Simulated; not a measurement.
**Bi2TeS2 (model structure): convergence and level of theory in optics**

How far do the settings move the optical read-outs of Bi2TeS2 (model structure)? The structure is a model built here, which may or may not match a known phase.

Program: an electronic-structure code. Level of theory: DFT, PBE, plane-wave PAW, default files, scalar-relativistic, independent-particle optical response without local fields. Results are calculated unless marked as measured.

### 1. Set-up

The cell holds 5 atoms: 2 Bi, 1 Te and 2 S. Cell: a = 4.015 Å, b = 4.015 Å, c = 37.419 Å, α = 90.0°, β = 90.0°, γ = 60.0°. All Se replaced by S in a single layer of Bi2TeSe2. Vacuum lies along c. The height across the vacuum is the one that the program set for its solve, not the one typed.

### 2. Relaxation

The structure was built or cut out here, so it is relaxed before any spectrum is computed.

This step: DFT, PBE, plane-wave PAW, default files, scalar-relativistic, relaxation.

input.yaml reads:

```yaml
crystal:
  lattice:
    - [4.01543175, 0.0, 0.0]
    - [2.00771588, 3.4774659, 0.0]
    - [0.0, 0.0, 23.09388827]
  atoms:
    - { symbol: Bi, position: [0.33333333, 0.33333333, 0.42160734] }
    - { symbol: Bi, position: [0.66666667, 0.66666667, 0.57839266] }
    - { symbol: Te, position: [0.0, 0.0, 0.5] }
    - { symbol: S, position: [0.33333333, 0.33333333, 0.64743536] }
    - { symbol: S, position: [0.66666667, 0.66666667, 0.35256464] }
  periodic: [true, true, false]
kpoints:
  mp_grid: { grid: [8, 8, 1] }
scf:
  occupations: { method: fermi_dirac, width: 0.05 }
hamiltonian:
  xc: pbe
  pseudopotentials: { kind: paw }
output:
  forces: true
  stress: true
relax:
  f_tol: 0.02
  max_steps: 50
  cell: {}
```

Run with:

```
> dft run input.yaml --threads 4 --pin off --max-ram 8192MiB --backend cpu --events-out ev --progress --plain --runs-dir out
```

Numbers of over 12 decimals in the logs are rounded to 6 here.

The program printed:

```text
[...]
cell:  # Å, volume = 569.2825 Å³
    - [4.191313, -3.013194424470942e-9, 0]
    - [2.095656, 3.629783, 0]
    - [0, 0, 37.419423]
  atoms:
    - { symbol: Bi, position: [0.333333, 0.333333, 0.250328] }
    - { symbol: Bi, position: [0.666667, 0.666667, 0.366836] }
    - { symbol: Te, position: [0, 0, 0.308582] }
    - { symbol: S, position: [0.333333, 0.333333, 0.402859] }
    - { symbol: S, position: [0.666667, 0.666667, 0.214304] }
[key lines of the parts left out:]
SCF converged after 8 iterations
Free energy (F): -33578.484088 eV
Fermi energy:    -5.595002 eV
P = ½ c Tr σ = 0.0257 N/m
```

It took 19 s on 4 threads of Intel Xeon Platinum 8488C (Sapphire Rapids), shared host; peak memory 1.1 GiB.

With the open boundary the program solves in a cell lengthened to 37.4 Å along the normal; volumes below are of that cell.

Relaxation path:

| step | energy less that of the first step (eV) | largest force component (eV/Å) | volume (Å³) |
| --- | --- | --- | --- |
| 1 | 0.0000 | 3.5717 | 522.51 |
| 2 | -0.9832 | 0.9103 | 531.71 |
| 3 | -1.3202 | 0.3152 | 545.26 |
| 4 | -1.3701 | 0.0691 | 563.79 |
| 5 | -1.3729 | 0.0087 | 569.28 |
| 6* | -1.3746 | 0.0088 | 569.28 |

Relaxation steps marked * repeat the geometry before them on a plane-wave basis chosen anew for their cell, so energy and pressure can jump there.

The run keeps the 12 symmetry operations that it works with, so distortions that break them were not tested.

| cell as run | before | after | change |
| --- | --- | --- | --- |
| a (Å) | 4.015 | 4.191 | +4.4 % |
| b (Å) | 4.015 | 4.191 | +4.4 % |

The atoms that moved most (Å, along periodic axes as changes of fractional coordinates times the final cell, across vacuum about the mean position):

| atom | dx | dy | dz | length |
| --- | --- | --- | --- | --- |
| Bi2 | 0.000 | 0.000 | 0.369 | 0.369 |
| Bi1 | 0.000 | 0.000 | -0.369 | 0.369 |
| S4 | 0.000 | 0.000 | 0.123 | 0.123 |
| S5 | 0.000 | 0.000 | -0.123 | 0.123 |

The relaxation ends with a largest force component of 0.0088 eV/Å.

### 3. Spectrum

With the density converged, the vertical transitions are summed over the zone.

This step: DFT, PBE, plane-wave PAW, default files, scalar-relativistic, independent-particle optical response without local fields.

input.yaml reads:

```yaml
crystal:
  lattice:
    - [4.1913125493, -3.0e-09, 0.0]
    - [2.0956562773, 3.6297831414, 0.0]
    - [0.0, 0.0, 22.06]
  atoms:
    - { symbol: Bi, position: [0.3333333333, 0.3333333333, 0.4011862386] }
    - { symbol: Bi, position: [0.6666666667, 0.6666666667, 0.5988137614] }
    - { symbol: Te, position: [0.0, 0.0, 0.5] }
    - { symbol: S, position: [0.3333333333, 0.3333333333, 0.6599181529] }
    - { symbol: S, position: [0.6666666667, 0.6666666667, 0.3400818471] }
kpoints:
  mp_grid: { grid: [7, 7, 1] }
scf:
  occupations: { method: fixed }
hamiltonian:
  xc: pbe
  pseudopotentials: { kind: paw }
output:
  optics:
    e_range: [0, 12]
    de: 0.05
    sigma: 0.15
    nscf_kmesh: { grid: [12, 12, 1] }
    bands: { spectra_wanted_up_to: 12 }
```

The program printed:

```text
[...]
Crystal: 5 atoms, lattice volume = 335.611 Å³
Basis set: ecut = 420 eV, 6487 PW (Γ)
Bands: 35, of which v1, the nominal top of the filled ones, is band 29 counted from 1 (28 counted from 0)
[...]
k-points: 8 of 49
[...]
SCF 1 converged in 10 iterations: F = -33578.476521 eV  dr2 = 5.56e-12
[...]
SCF converged after 10 iterations
Free energy (F): -33578.476521 eV
[...]
Fermi energy:    -0.232339 eV
[...]
(head of the table of spectra)
# eps_inf(xx yy zz) = 9.656705 9.656705 7.508823
# eps_inf_bands = all
# eps_inf_summed_bands(xx yy zz) = 9.601916 9.601916 7.453974
# eps_inf_completed(xx yy zz) = 9.656705 9.656705 7.508823
# k_sum = mesh_cells
# eps2_relative_error = 0.0011
# eps_inf_relative_error = 0.0037
# f_sum_n_eff(xx yy zz) = 33.141598 33.141598 33.073149 of n_electrons = 58.000000
# f_sum_n_eff_momentum_only(xx yy zz) = 28.572950 28.572950 28.618081
# n_bands = 83
# n_bands_set_by = photon_energy
# valid_up_to_ev = 17.237760
# evaluated_top_ev = 55.300000
# all_electron_strengths = true
# band_completion = completed
# lanczos_steps = 9
# wanted_up_to_ev = 12.000000
# change_inside_cells = 0.0003 (estimated)
```

Run time: 33 s. Hardware: 4 threads; peak memory 1.3 GiB.

Numbers from this step:

```
static polarisability along x                         : 15.20 Å
onset (0.5 % absorbance, or the direct gap if higher) : 1.234 eV
strongest absorbance peak                             : 2.024 eV
peak absorbance                                       : 29.14 %
least direct gap on the mesh                          : 1.234 eV
bands summed                                          : 83
spectra valid up to                                   : 17.24 eV
program's estimate of the k-sum error in Im epsilon   : 0.11 %
electrons in the f-sum                                : 33.14
```

The absorbance of the free sheet, E ∥ x or y has structure finer than the step of the table below, so its rows give means over 0.25 eV, whole bins alone (the curve runs from 0 to 12 eV). Peaks (eV: height): 2.000: 29.0, 2.750: 29.1, 7.400: 15.2.

The absorbance of the free sheet, E ∥ x or y by photon energy; means over each step:

| photon energy (eV) | absorbance of the free sheet, E ∥ x or y (%) |
| --- | --- |
| 0.75 | 1.4e-4 |
| 1.00 | 0.0979 |
| 1.25 | 2.43 |
| 1.50 | 10.2 |
| 1.75 | 16.6 |
| 2.00 | 27.4 |
| 2.25 | 23.4 |
| 2.50 | 24.1 |
| 2.75 | 28.4 |
| 3.00 | 25.0 |
| 3.25 | 22.4 |
| 3.50 | 20.8 |
| 3.75 | 21.1 |
| 4.00 | 12.4 |
| 4.25 | 11.1 |
| 4.50 | 11.9 |
| 4.75 | 10.3 |
| 5.00 | 11.9 |
| 5.25 | 11.7 |
| 5.50 | 11.1 |
| 5.75 | 11.8 |
| 6.00 | 12.5 |
| 6.25 | 10.5 |
| 6.50 | 8.63 |
| 6.75 | 9.09 |
| 7.00 | 11.3 |
| 7.25 | 14.1 |
| 7.50 | 14.9 |
| 7.75 | 13.1 |
| 8.00 | 11.1 |
| 8.25 | 9.32 |
| 8.50 | 10.0 |
| 8.75 | 9.34 |
| 9.00 | 8.57 |
| 9.25 | 8.09 |
| 9.50 | 7.61 |
| 9.75 | 7.38 |
| 10.00 | 8.20 |
| 10.25 | 8.52 |
| 10.50 | 8.71 |
| 10.75 | 9.06 |
| 11.00 | 9.18 |
| 11.25 | 8.45 |
| 11.50 | 6.87 |
| 11.75 | 5.53 |

### 4. Spin-orbit coupling

Spin-orbit coupling splits p, d and f bands, most on heavy atoms, and doubles the states to solve for.

This step: DFT, PBE, plane-wave PAW, default files, with spin-orbit coupling, independent-particle optical response without local fields.

Edit input.yaml of step 3 so:

```diff
@@ -17,3 +17,6 @@
   xc: pbe
-  pseudopotentials: { kind: paw }
+  pseudopotentials: { kind: paw_fr }
+magnetization:
+  noncollinear: true
+  spin_orbit: true
 output:
```

The program printed:

```text
[...]
Crystal: 5 atoms, lattice volume = 335.611 Å³
Basis set: ecut = 420 eV, 6487 PW (Γ)
Bands: 70, of which v1, the nominal top of the filled ones, is band 58 counted from 1 (57 counted from 0)
[...]
k-points: 8 of 49
[...]
SCF 1 converged in 12 iterations: F = -33664.395790 eV  dr2 = 8.39e-12
[...]
SCF converged after 12 iterations
Magnetization: |M| = 0.0000 μB,  M = (+0.0000, +0.0000, +0.0000) μB
[...]
Free energy (F): -33664.395790 eV
[...]
Fermi energy:    0.077046 eV
[...]
(head of the table of spectra)
# eps_inf(xx yy zz) = 16.311633 16.311633 8.609200
# eps_inf_bands = all
# eps_inf_summed_bands(xx yy zz) = 16.256124 16.256124 8.553629
# eps_inf_completed(xx yy zz) = 16.311633 16.311633 8.609200
# k_sum = mesh_cells
# eps2_relative_error = 0.0006
# eps_inf_relative_error = 0.0037
# f_sum_n_eff(xx yy zz) = 32.987560 32.987560 32.916308 of n_electrons = 58.000000
# f_sum_n_eff_momentum_only(xx yy zz) = 28.519171 28.519171 28.561010
# n_bands = 167
# n_bands_set_by = photon_energy
# valid_up_to_ev = 17.366963
# evaluated_top_ev = 56.250000
# all_electron_strengths = true
# band_completion = completed
# lanczos_steps = 9
# wanted_up_to_ev = 12.000000
# change_inside_cells = 0.0002 (estimated)
```

The job ended after 6.1 min (4 threads; peak memory 3 GiB; 19 min of CPU time).

Numbers from this step:

| Property | Result |
| --- | --- |
| static polarisability along x | 26.88 Å |
| onset (0.5 % absorbance, or the direct gap if higher) | 0.1985 eV |
| strongest absorbance peak | 3.413 eV |
| peak absorbance | 21.68 % |
| least direct gap on the mesh | 0.1985 eV |
| bands summed | 167 |
| spectra valid up to | 17.37 eV |
| program's estimate of the k-sum error in Im epsilon | 0.06 % |
| electrons in the f-sum | 32.99 |

The absorbance of the free sheet has structure finer than the step of the table below, so its rows give means over 0.25 eV, whole bins alone (the curve runs from 0 to 12 eV). Peaks (eV: height): base run 2.000: 29.0, 2.750: 29.1, 7.400: 15.2; spin-orbit coupling 1.650: 20.9, 3.400: 21.7, 5.050: 12.5, 7.600: 13.6.

The runs together. Table of absorbance of the free sheet by photon energy; means over each step:

| photon energy (eV) | base run (%) | spin-orbit coupling (%) |
| --- | --- | --- |
| 0.25 | 0 | 0.844 |
| 0.50 | 0 | 1.91 |
| 0.75 | 1.4e-4 | 5.02 |
| 1.00 | 0.0979 | 7.55 |
| 1.25 | 2.43 | 12.5 |
| 1.50 | 10.2 | 19.1 |
| 1.75 | 16.6 | 19.6 |
| 2.00 | 27.4 | 17.2 |
| 2.25 | 23.4 | 16.5 |
| 2.50 | 24.1 | 17.1 |
| 2.75 | 28.4 | 20.0 |
| 3.00 | 25.0 | 20.5 |
| 3.25 | 22.4 | 20.2 |
| 3.50 | 20.8 | 20.9 |
| 3.75 | 21.1 | 19.6 |
| 4.00 | 12.4 | 19.7 |
| 4.25 | 11.1 | 14.5 |
| 4.50 | 11.9 | 11.4 |
| 4.75 | 10.3 | 9.49 |
| 5.00 | 11.9 | 11.9 |
| 5.25 | 11.7 | 11.8 |
| 5.50 | 11.1 | 11.7 |
| 5.75 | 11.8 | 12.2 |
| 6.00 | 12.5 | 11.2 |
| 6.25 | 10.5 | 9.73 |
| 6.50 | 8.63 | 9.09 |
| 6.75 | 9.09 | 10.1 |
| 7.00 | 11.3 | 12.6 |
| 7.25 | 14.1 | 12.5 |
| 7.50 | 14.9 | 12.9 |
| 7.75 | 13.1 | 12.8 |
| 8.00 | 11.1 | 11.7 |
| 8.25 | 9.32 | 10.7 |
| 8.50 | 10.0 | 9.77 |
| 8.75 | 9.34 | 9.61 |
| 9.00 | 8.57 | 8.96 |
| 9.25 | 8.09 | 8.58 |
| 9.50 | 7.61 | 8.53 |
| 9.75 | 7.38 | 8.07 |
| 10.00 | 8.20 | 8.37 |
| 10.25 | 8.52 | 8.26 |
| 10.50 | 8.71 | 8.63 |
| 10.75 | 9.06 | 9.01 |
| 11.00 | 9.18 | 9.24 |
| 11.25 | 8.45 | 8.50 |
| 11.50 | 6.87 | 7.37 |
| 11.75 | 5.53 | 6.37 |

The static polarisability goes from 15.2 to 26.9 Å, the least direct gap goes from 1.23 to 0.198 eV, the onset goes from 1.23 to 0.198 eV and the strongest peak, at 2.02 eV before, now lies at 3.41 eV, at 11 times the base run's time.

### 5. Scissors of 0.5 eV

The gap is opened by hand; the transitions move up and the static response falls.

This step: DFT, PBE, plane-wave PAW, default files, scalar-relativistic, independent-particle optical response without local fields.

Edit input.yaml of step 4 so:

```diff
@@ -17,6 +17,3 @@
   xc: pbe
-  pseudopotentials: { kind: paw_fr }
-magnetization:
-  noncollinear: true
-  spin_orbit: true
+  pseudopotentials: { kind: paw }
 output:
@@ -26,2 +23,3 @@
     sigma: 0.15
+    scissors: 0.5
     nscf_kmesh: { grid: [12, 12, 1] }
```

The program printed:

```text
[...]
Crystal: 5 atoms, lattice volume = 335.611 Å³
Basis set: ecut = 420 eV, 6487 PW (Γ)
Bands: 35, of which v1, the nominal top of the filled ones, is band 29 counted from 1 (28 counted from 0)
[...]
k-points: 8 of 49
[...]
SCF 1 converged in 10 iterations: F = -33578.476521 eV  dr2 = 5.56e-12
[...]
SCF converged after 10 iterations
Free energy (F): -33578.476521 eV
[...]
Fermi energy:    -0.232339 eV
[...]
(head of the table of spectra)
# eps_inf(xx yy zz) = 8.204641 8.204641 6.587363
# eps_inf_bands = all
# eps_inf_summed_bands(xx yy zz) = 8.148310 8.148310 6.530984
# eps_inf_completed(xx yy zz) = 8.204641 8.204641 6.587363
# k_sum = mesh_cells
# eps2_relative_error = 0.0011
# eps_inf_relative_error = 0.0037
# f_sum_n_eff(xx yy zz) = 32.606894 32.606894 32.548763 of n_electrons = 58.000000
# f_sum_n_eff_momentum_only(xx yy zz) = 28.311748 28.311748 28.346028
# n_bands = 80
# n_bands_set_by = photon_energy
# valid_up_to_ev = 17.289850
# evaluated_top_ev = 55.300000
# all_electron_strengths = true
# band_completion = completed
# lanczos_steps = 9
# wanted_up_to_ev = 12.000000
# change_inside_cells = 0.0004 (estimated)
```

Elapsed: 29 s, on 4 threads; peak memory 1.3 GiB.

Read-outs, printed or worked out from the files:

| Property | Result |
| --- | --- |
| static polarisability along x | 12.65 Å |
| onset (0.5 % absorbance, or the direct gap if higher) | 1.734 eV |
| strongest absorbance peak | 2.522 eV |
| peak absorbance | 33.31 % |
| least direct gap on the mesh | 1.734 eV |
| bands summed | 80 |
| spectra valid up to | 17.29 eV |
| program's estimate of the k-sum error in Im epsilon | 0.11 % |
| electrons in the f-sum | 32.61 |

The absorbance of the free sheet has structure finer than the step of the table below, so its rows give means over 0.5 eV, whole bins alone (the curve runs from 0 to 12 eV). Peaks (eV: height): base run 2.00: 29.0, 2.75: 29.1, 7.40: 15.2; scissors of 0.5 eV 2.50: 33.2, 3.25: 32.3, 7.90: 16.0.

The runs together. Absorbance of the free sheet against photon energy; means over each step:

| photon energy (eV) | base run (%) | scissors of 0.5 eV (%) |
| --- | --- | --- |
| 0.5 | 0 | 0 |
| 1.0 | 0.314 | 0 |
| 1.5 | 9.51 | 0.440 |
| 2.0 | 24.7 | 12.0 |
| 2.5 | 24.6 | 28.6 |
| 3.0 | 25.3 | 27.9 |
| 3.5 | 21.4 | 28.1 |
| 4.0 | 13.9 | 23.6 |
| 4.5 | 11.5 | 15.3 |
| 5.0 | 11.5 | 12.6 |
| 5.5 | 11.2 | 12.4 |
| 6.0 | 12.1 | 12.1 |
| 6.5 | 8.98 | 13.0 |
| 7.0 | 11.4 | 9.60 |
| 7.5 | 14.5 | 12.1 |
| 8.0 | 11.0 | 15.3 |
| 8.5 | 9.79 | 11.6 |
| 9.0 | 8.55 | 10.3 |
| 9.5 | 7.60 | 8.97 |
| 10.0 | 8.09 | 7.96 |
| 10.5 | 8.73 | 8.45 |
| 11.0 | 9.08 | 9.10 |
| 11.5 | 6.91 | 9.45 |

The static polarisability goes from 15.2 to 12.6 Å, the least direct gap goes from 1.23 to 1.73 eV, the onset goes from 1.23 to 1.73 eV and the strongest peak goes from 2.02 to 2.52 eV, at about the same cost.

### 6. One more variant

In this try the input is made faulty on purpose, to show what that does.

Edit input.yaml of step 5 so:

```diff
@@ -15,2 +15,3 @@
   occupations: { method: fixed }
+  max_iter: 60
 hamiltonian:
@@ -23,4 +24,4 @@
     sigma: 0.15
-    scissors: 0.5
-    nscf_kmesh: { grid: [12, 12, 1] }
+    nscf_kmesh: { grid: [1, 1, 1] }
     bands: { spectra_wanted_up_to: 12 }
+    kdotp_interpolation: "off"
```

The program printed:

```text
[...]
Crystal: 5 atoms, lattice volume = 335.611 Å³
Basis set: ecut = 420 eV, 6487 PW (Γ)
Bands: 35, of which v1, the nominal top of the filled ones, is band 29 counted from 1 (28 counted from 0)
Symmetry: 12 space group operations
[...]
k-points: 8 of 49
[...]
SCF iter   1: F=—  HF=-33578.479538 eV  |F-HF|=—  |Δ(HF+E_count)|=         —  Δρ=1.33e-3  dr2=4.02e-2  ethr=1.77e-3  ⟨swp⟩=5.9  Hψ=1095  notcnv=0  defer=26
[...]
SCF iter  10: F=-33578.476521 eV  HF=-33578.476521 eV  |F-HF|=5.09e-11  |Δ(HF+E_count)|=  8.00e-11  Δρ=3.75e-8  dr2=5.56e-12  ethr=1.00e-12  ⟨swp⟩=12.2  Hψ=1475  notcnv=0
SCF 1 converged in 10 iterations: F = -33578.476521 eV  dr2 = 5.56e-12
[...]
NSCF: frozen V_eff on 1 k-points
SCF converged after 10 iterations
Free energy (F): -33578.476521 eV
[...]
Internal energy: -33578.476521 eV  (E = F + TS)
E sigma→0 (E₀):  -33578.476521 eV
Fermi energy:    -0.232339 eV
[...]
--- Band table (eV; the first three rows and the last of 8) ---
  k-point 0: bands = [... 25 lower, -1.0360, -1.0150, -0.2323, -0.2323, 1.0021, 1.8478, 1.8478, 2.6093, ... 2 higher]
  k-point 1: bands = [... 25 lower, -1.2790, -0.6568, -0.4786, -0.3240, 1.1132, 2.1100, 2.1213, 2.4483, ... 2 higher]
  k-point 2: bands = [... 25 lower, -1.4076, -1.1776, -0.5357, -0.5346, 1.3182, 2.3027, 2.4638, 3.2533, ... 2 higher]
  k-point 7: bands = [... 25 lower, -2.2521, -1.2449, -0.7149, -0.5503, 2.2801, 2.3912, 2.5682, 3.9824, ... 2 higher]
```

Run time: 3.3 s. Hardware: 4 threads; peak memory 0.76 GiB; 10 s of CPU time.

In the SCF lines HF is the Harris–Foulkes energy and dr2 the Hartree energy of the density residual, in eV; the loop may stop once dr2 is under the threshold and the program's other checks hold. Hψ counts applications of the Hamiltonian.

The run finished. A setting was moved off its sound value on purpose, so it serves as a test and not as the result.

The fault put into the input: one k-point with the interpolation off (output.optics.kdotp_interpolation = "off" and output.optics.nscf_kmesh.grid = [1, 1, 1]).

The base run's input doesn't have this fault.

The static polarisability goes from 15.2 to 97.8 Å and the least direct gap stays at 1.23 eV, in 9.8 % of the base run's time.

The absorbance of the free sheet has structure finer than the step of the table below, so its rows give means over 0.5 eV, whole bins alone (the curve runs from 0 to 12 eV). Peaks (eV: height): sound run 2.00: 29.0, 2.75: 29.1, 7.40: 15.2; this run 1.25: 42.6, 2.05: 48.3, 2.85: 45.3, 3.70: 48.8, 4.60: 40.8, 7.25: 44.3, 8.85: 41.9.

The runs together. Absorbance of the free sheet against photon energy; means over each step:

| photon energy (eV) | sound run (%) | this run (%) |
| --- | --- | --- |
| 0.5 | 0 | 4.3e-4 |
| 1.0 | 0.314 | 17.9 |
| 1.5 | 9.51 | 17.3 |
| 2.0 | 24.7 | 30.6 |
| 2.5 | 24.6 | 8.63 |
| 3.0 | 25.3 | 25.2 |
| 3.5 | 21.4 | 20.2 |
| 4.0 | 13.9 | 16.3 |
| 4.5 | 11.5 | 24.7 |
| 5.0 | 11.5 | 3.35 |
| 5.5 | 11.2 | 10.4 |
| 6.0 | 12.1 | 12.1 |
| 6.5 | 8.98 | 0.0147 |
| 7.0 | 11.4 | 15.5 |
| 7.5 | 14.5 | 17.6 |
| 8.0 | 11.0 | 1.42 |
| 8.5 | 9.79 | 5.28 |
| 9.0 | 8.55 | 23.3 |
| 9.5 | 7.60 | 8.76 |
| 10.0 | 8.09 | 8.84 |
| 10.5 | 8.73 | 28.7 |
| 11.0 | 9.08 | 8.92 |
| 11.5 | 6.91 | 6.27 |

[end of part 1 of 2]

[Logs are printed without paths, hosts, clocks, repeated set-up lines and the standing remarks that a program may print on its own settings, such as how far it seeks lower states.]

[Hosts, paths, dates, database ids (printed as entryN), source tags and the programs' standing remarks are cut or masked in the printed files.]
